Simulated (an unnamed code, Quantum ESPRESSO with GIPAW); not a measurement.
# Solid-state NMR of KAlH4 by GIPAW, part 2 of 2

Aim: the magnetic shielding tensor of every site in KAlH4 and the field gradients at its nuclei.

Quantum ESPRESSO with GIPAW; PBEsol.

So far. Step 3 (Magnetic response): An axis of order three or more runs through K and Al, so two principal values coincide and the skew is ±1. In this run the largest span is that of Al (site symmetry -4), with principal values 446.8, 446.8 and 456.4 ppm.

**4. Field gradients**

Level of this step: DFT, PBEsol, plane-wave PAW, default files, scalar-relativistic, field gradients (unnamed code).

2H, 27Al and 39K have a quadrupole moment, which couples to the field gradient and broadens the lines. The gradient is a property of the ground-state density and needs no response; it is taken from a second code that counts the whole PAW charge. C_Q = eQV_zz/h, with Q = 0.00285783 barn for 2H, 0.1466 barn for 27Al, 0.0603 barn for 39K.

This step: DFT, PBEsol, plane-wave PAW, default files (PAW set soft_2), scalar-relativistic, field gradients (unnamed code), on the same atoms.

Input file input.yaml:

```yaml
crystal:
  lattice:
    - [-2.721, 2.721, 6.3305]
    - [2.721, -2.721, 6.3305]
    - [2.721, 2.721, -6.3305]
  atoms:
    - { symbol: K, position: [0.5, 0.5, 0.0] }
    - { symbol: K, position: [0.25, 0.75, 0.5] }
    - { symbol: Al, position: [0.0, 0.0, 0.0] }
    - { symbol: Al, position: [0.75, 0.25, 0.5] }
    - { symbol: H, position: [0.0537884573, 0.2262174208, 0.6344833117] }
    - { symbol: H, position: [0.1693051456, 0.3037884573, 0.3275710364] }
    - { symbol: H, position: [0.5917341092, 0.4193051456, 0.3655166883] }
    - { symbol: H, position: [0.9762174208, 0.8417341092, 0.6724289636] }
    - { symbol: H, position: [0.6962115427, 0.0237825792, 0.8655166883] }
    - { symbol: H, position: [0.5806948544, 0.9462115427, 0.1724289636] }
    - { symbol: H, position: [0.1582658908, 0.8306948544, 0.1344833117] }
    - { symbol: H, position: [0.7737825792, 0.4082658908, 0.8275710364] }
kpoints:
  mp_grid: { grid: [5, 5, 5] }
scf:
  occupations: { method: fixed }
hamiltonian:
  xc: pbesol
output:
  forces: false
  stress: false
  efg: { quadrupole_moments_barn: { K: 0.0603, Al: 0.1466, H: 0.00285783 } }
  write_density: true
  write_potential: true
  elf: true
  volumetric_format: npy
```

On the command line:

```bash
dft run input.yaml --threads 4 --pin off --max-ram 16384MiB --backend cpu --events-out ev --progress --plain --runs-dir out
```

The program printed:

```text
[... set-up, SCF cycles and energies left out ...]
--- PAW observables at the nuclei: V_zz in 10²¹ V/m², potentials from the cell's mean, atoms counted from 1 ---
  atom   1  K  V_zz =    -0.142526   η = 0.0000   by run symmetry: allowed   C_q = -0.2078 MHz
  atom   2  K  V_zz =    -0.142526   η = 0.0000   by run symmetry: allowed   C_q = -0.2078 MHz
  atom   3  Al V_zz =    +0.533821   η = 0.0000   by run symmetry: allowed   C_q = +1.8923 MHz
  atom   4  Al V_zz =    +0.533821   η = 0.0000   by run symmetry: allowed   C_q = +1.8923 MHz
  atom   5  H  V_zz =    +0.906384   η = 0.0992   by run symmetry: allowed   C_q = +0.0626 MHz
  atom   6  H  V_zz =    +0.906384   η = 0.0992   by run symmetry: allowed   C_q = +0.0626 MHz
  atom   7  H  V_zz =    +0.906384   η = 0.0992   by run symmetry: allowed   C_q = +0.0626 MHz
  atom   8  H  V_zz =    +0.906384   η = 0.0992   by run symmetry: allowed   C_q = +0.0626 MHz
  atom   9  H  V_zz =    +0.906384   η = 0.0992   by run symmetry: allowed   C_q = +0.0626 MHz
  atom  10  H  V_zz =    +0.906384   η = 0.0992   by run symmetry: allowed   C_q = +0.0626 MHz
  atom  11  H  V_zz =    +0.906384   η = 0.0992   by run symmetry: allowed   C_q = +0.0626 MHz
  atom  12  H  V_zz =    +0.906384   η = 0.0992   by run symmetry: allowed   C_q = +0.0626 MHz
--- Band table (eV; the first three rows and the last of 21) ---
  k-point 0: bands = ["-28.4868", "-28.4730", "-12.1347", "-12.0613", "-12.0613", "-12.0363", "-12.0363", "-11.9936", "-5.4437", "-3.9238", "-1.8079", "-1.2801", "-1.2801", "-0.8465", "-0.8465", "-0.7517", "4.0860", "4.3708", "5.2455", "5.6039", "5.7694", "5.7694", "7.1131", "7.2954", "7.5313", "7.7835", "7.7835", "8.1739"]
  k-point 1: bands = ["-28.4853", "-28.4742", "-12.1313", "-12.0763", "-12.0620", "-12.0451", "-12.0311", "-11.9926", "-5.1961", "-3.9862", "-1.6955", "-1.5717", "-1.3837", "-1.3160", "-1.0807", "-0.4590", "4.7520", "4.7849", "5.1607", "5.5212", "6.0155", "6.5978", "6.6131", "6.8507", "7.5969", "7.8862", "7.9726", "8.0709"]
  k-point 2: bands = ["-28.4817", "-28.4774", "-12.1220", "-12.1031", "-12.0612", "-12.0567", "-12.0158", "-11.9992", "-4.6975", "-4.2724", "-1.7676", "-1.6524", "-1.6297", "-1.4125", "-1.1633", "-0.6796", "4.3906", "5.2120", "5.7271", "5.8562", "6.2881", "6.4249", "6.9208", "7.5907", "7.8345", "7.8819", "8.5278", "8.5693"]
  k-point 20: bands = ["-28.4805", "-28.4792", "-12.1027", "-12.0801", "-12.0712", "-12.0540", "-12.0164", "-12.0117", "-4.7607", "-4.6971", "-1.9129", "-1.4233", "-1.0789", "-1.0298", "-0.7689", "-0.6901", "4.7343", "4.9127", "5.0000", "5.3722", "5.7908", "5.8694", "6.8818", "6.9458", "7.2408", "7.3726", "7.9511", "8.2572"]

[the lines on potentials at the nuclei are left out]
```

It took 2.5 s on 4 threads of Arm Neoverse V1, shared host; peak memory 0.55 GiB.

gipaw.x (job efg) gives them too; on PAW files it lacks the augmentation charge of neighbouring atoms. V_zz in 10²¹ V/m²:

```
site  unnamed  gipaw.x  η_Q, first  η_Q, second
   K  -0.143   -0.158        0.00         0.00
  Al   0.534    0.530        0.00         0.00
   H   0.906    0.857        0.10         0.06
```

Among gradients over 0.05 the ratio is farthest from one on K, by 11 %; the first column is used below.

Among nuclei of half-integer spin the second-order effect is largest for 39K on K (spin 3/2, C_Q -0.21 MHz): at 9.4 T it moves the centre of gravity of the MAS line by -3.1 ppm from δ_iso, and by a quarter of that at twice the field, by δ_Q = −(3/40)(C_Q/ν0)²(1 + η²/3)[I(I+1) − 3/4]/[I²(2I−1)²] × 10⁶ ppm with ν0 = 18.7 MHz.

**5. From shieldings to shifts**

Spectra are read against a reference compound, and shifts rise as shieldings fall. A slope other than one corrects for the functional's tendency to overstate or understate differences of shielding. For ¹H and ⁷Li, with little paramagnetic shielding, slope and scatter come mostly from geometry, vibration and the shape term.

Shifts follow from reference lines fitted to measured solids with this functional and these files. 1H: δ = (29.71 − σ) / 1.204, zero at TMS, fitted to 11 measured values, from Ca(BH4)2, Ca(OH)2, CsH2PO4, LiBH4, LiH, MgH2, NaH, NaOH and NH4H2PO4, with a scatter of 0.61 ppm r.m.s., with σ taken with the shape term of a sphere (5.1 ppm here). Kinds of site that fitted badly were split off after the misses were seen, so the scatter is that of the points kept.

Covalently bonded atoms count as neighbours within 1.18 times the sum of their radii. Otherwise a cation's neighbours lie within 1.2 times its shortest bond (1.3 for large cations, each anion's radius taken off where they differ), and an anion's are the cations that count it.

```
site  atom no.  atoms in cell  surroundings     bonds (Å)  δ_iso (ppm)  C_Q (MHz)   η_Q
   K         1              2           KH8  2.73 to 2.79            -      -0.21  0.00
  Al         3              2          AlH4         1.645            -       1.89  0.00
   H         5              8   bound to Al         1.645         1.95      0.063  0.10
```

Simulated spectrum, 1H MAS at 25 kHz, 23.5 T (1000.6 MHz), lines broadened by 0.5 ppm; rigid lattice, with dipolar and J couplings left out: a single narrow line at 1.95 ppm.

Simulated spectrum: 27Al fast MAS, 11.7 T (129.9 MHz), central transition to second order, lines broadened by 1 ppm; the axis counts ppm from the isotropic position of Al, as −Δσ; rigid lattice, with dipolar and J couplings and satellite transitions left out.

```
offset (ppm)  intensity
        3.65       0.00
        3.31       0.00
        2.98       0.01
        2.64       0.01
        2.32       0.01
        1.98       0.01
        1.64       0.01
        1.33       0.02
        0.99       0.03
        0.65       0.05
        0.34       0.11
        0.00       0.32
       -0.34       0.68
       -0.68       0.96
       -0.92       1.00
       -1.00       1.00
       -1.34       0.96
       -1.67       0.90
       -1.99       0.74
       -2.33       0.45
       -2.67       0.24
       -2.98       0.13
       -3.32       0.07
       -3.66       0.04
       -4.00       0.02
       -4.31       0.01
       -4.65       0.01
       -4.99       0.01
       -5.31       0.01
       -5.65       0.01
       -5.99       0.00
       -6.30       0.00
       -6.64       0.00
       -6.98       0.00
       -7.29       0.00
```

Most prominent maxima (ppm: height): -0.92: 1.00.

**6. Outcome**

| Item | Value |
| --- | --- |
| 1H shift | 1.95 ppm |
| 2H size of C_Q | 0.063 MHz |
| 27Al shielding without shape term | 450.0 ppm |
| 27Al size of C_Q | 1.89 MHz |
| 39K shielding without shape term | 1188.8 ppm |
| 39K size of C_Q | 0.21 MHz |

**Reading.** 1H has one site (bound to Al), with isotropic shift 1.95 ppm. No sound run at another cutoff or mesh is at hand, so convergence rests on the f-sum rule and on experience with these files. Hydrogen's values are less sure: spans of ¹H carry errors of some ppm on PAW files, the bulk susceptibility matters on its narrow scale, and it is treated as a fixed classical nucleus at 0 K. This build of gipaw.x prints that it is not audited and that its numbers are no references by themselves. It also reports spline_ps as false although the input sets it; why was not traced. 1 further run of this session failed or came with warnings and is not shown (1 stopped by an error).

[Banner, clock, file and message-heading lines were taken out of the pw.x and gipaw.x logs.]

[Logs are printed without paths, hosts, clocks, repeated set-up lines and the standing remarks that a program may print on its own settings, such as how far it seeks lower states.]

[Hosts, paths, dates, database ids (printed as entryN), source tags and the programs' standing remarks are cut or masked in the printed files.]

[Where no reference line passes its bar on scatter, no shift is given, so a measured shift of this compound may stand uncompared.]

[This study's Quantum ESPRESSO runs used a patched development version (8.0dev).]
